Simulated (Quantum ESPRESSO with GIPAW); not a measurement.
# Working through the 13C shielding tensor of NaHCO2

A GIPAW calculation (PBEsol, plane-wave PAW, Quantum ESPRESSO with GIPAW in a patched development version; no macroscopic shape term) gives this shielding tensor, in ppm and Cartesian axes, for one C site of NaHCO2 (atom 7; CO2H; site symmetry 2):

```
     -4.85        0.00       23.20
      0.00      -91.03        0.00
     23.80        0.00       53.49
```

The cell is the C2/c form of a database entry, atoms relaxed, static and at 0 K.

Reference lines, from the same functional and files: 13C: δ = (162.2 − σ), zero at TMS, fitted to 5 measured values, from C, Li2CO3, MgCO3, Na2CO3 and SiC, with a scatter of 0.85 ppm r.m.s., on σ without the shape term. Kinds of site that fitted badly were split off after the misses were seen, so the scatter is that of the points kept.

**Task.** Find the isotropic shielding, the principal values, span and skew, and the reduced anisotropy and asymmetry, and turn them into shifts.

1. The isotropic value is a third of the trace: (-4.85 − 91.03 + 53.49) / 3 = -14.1 ppm.

2. Line positions depend to first order on the symmetric part alone, (σ + σᵀ)/2. The antisymmetric part, at most 0.3 ppm here, drops out. Less the isotropic value, the symmetric part is

```
      9.28        0.00       23.50
      0.00      -76.90        0.00
     23.50        0.00       67.62
```

3. For this traceless matrix D, let p = tr(D²)/6 = 1946 and q = det(D)/2 = -2894. With φ = arccos(q / p^(3/2)) / 3 = 30.64°, the eigenvalues are 2√p cos(φ + 120°·m): 75.9, 1.0 and -76.9. So σ11 = -91.0, σ22 = -13.1 and σ33 = 61.8 ppm.

4. Span Ω = σ33 − σ11 = 152.8 ppm. Skew κ = 3(σ_iso − σ22)/Ω = -0.02.

5. In the Haeberlen order, zz is the value farthest from σ_iso (-91.0), yy the nearest (-13.1). The reduced anisotropy is σ_zz − σ_iso = -76.9 ppm and η = (σ_yy − σ_xx)/(σ_zz − σ_iso) = 0.97.

6. On the shift scale δ = (162.2 − σ): δ_iso = 176.4 ppm, δ11 = 253.3, δ22 = 175.4, δ33 = 100.5 ppm. From the shielding alone, a static powder pattern of a rigid site has its edges at δ11 and δ33 and its peak at δ22; dipolar coupling to nearby protons would widen it unless decoupled. The line's scatter, 0.85 ppm, is the least error to expect on δ_iso.

Measured cost of this study's runs, whether or not they are used above (PBEsol, NaHCO2, 10 atoms, k-mesh 4×4×3, cutoff 75 Ry), all on 4 MPI ranks of Arm Neoverse V1, shared host:

| program | run | wall time |
| --- | --- | --- |
| Quantum ESPRESSO | SCF | 2.2 min |
| Quantum ESPRESSO's gipaw.x | NMR shieldings | 15 min |

Each time is that of one step. Some steps read the files of earlier runs, which need not all be listed here.

[Banner, clock, file and message-heading lines were taken out of the pw.x and gipaw.x logs.]

[Logs are printed without paths, hosts, clocks, repeated set-up lines and the standing remarks that a program may print on its own settings, such as how far it seeks lower states.]

[Hosts, paths, dates, database ids (printed as entryN), source tags and the programs' standing remarks are cut or masked in the printed files.]

[This study's Quantum ESPRESSO runs used a patched development version (8.0dev).]
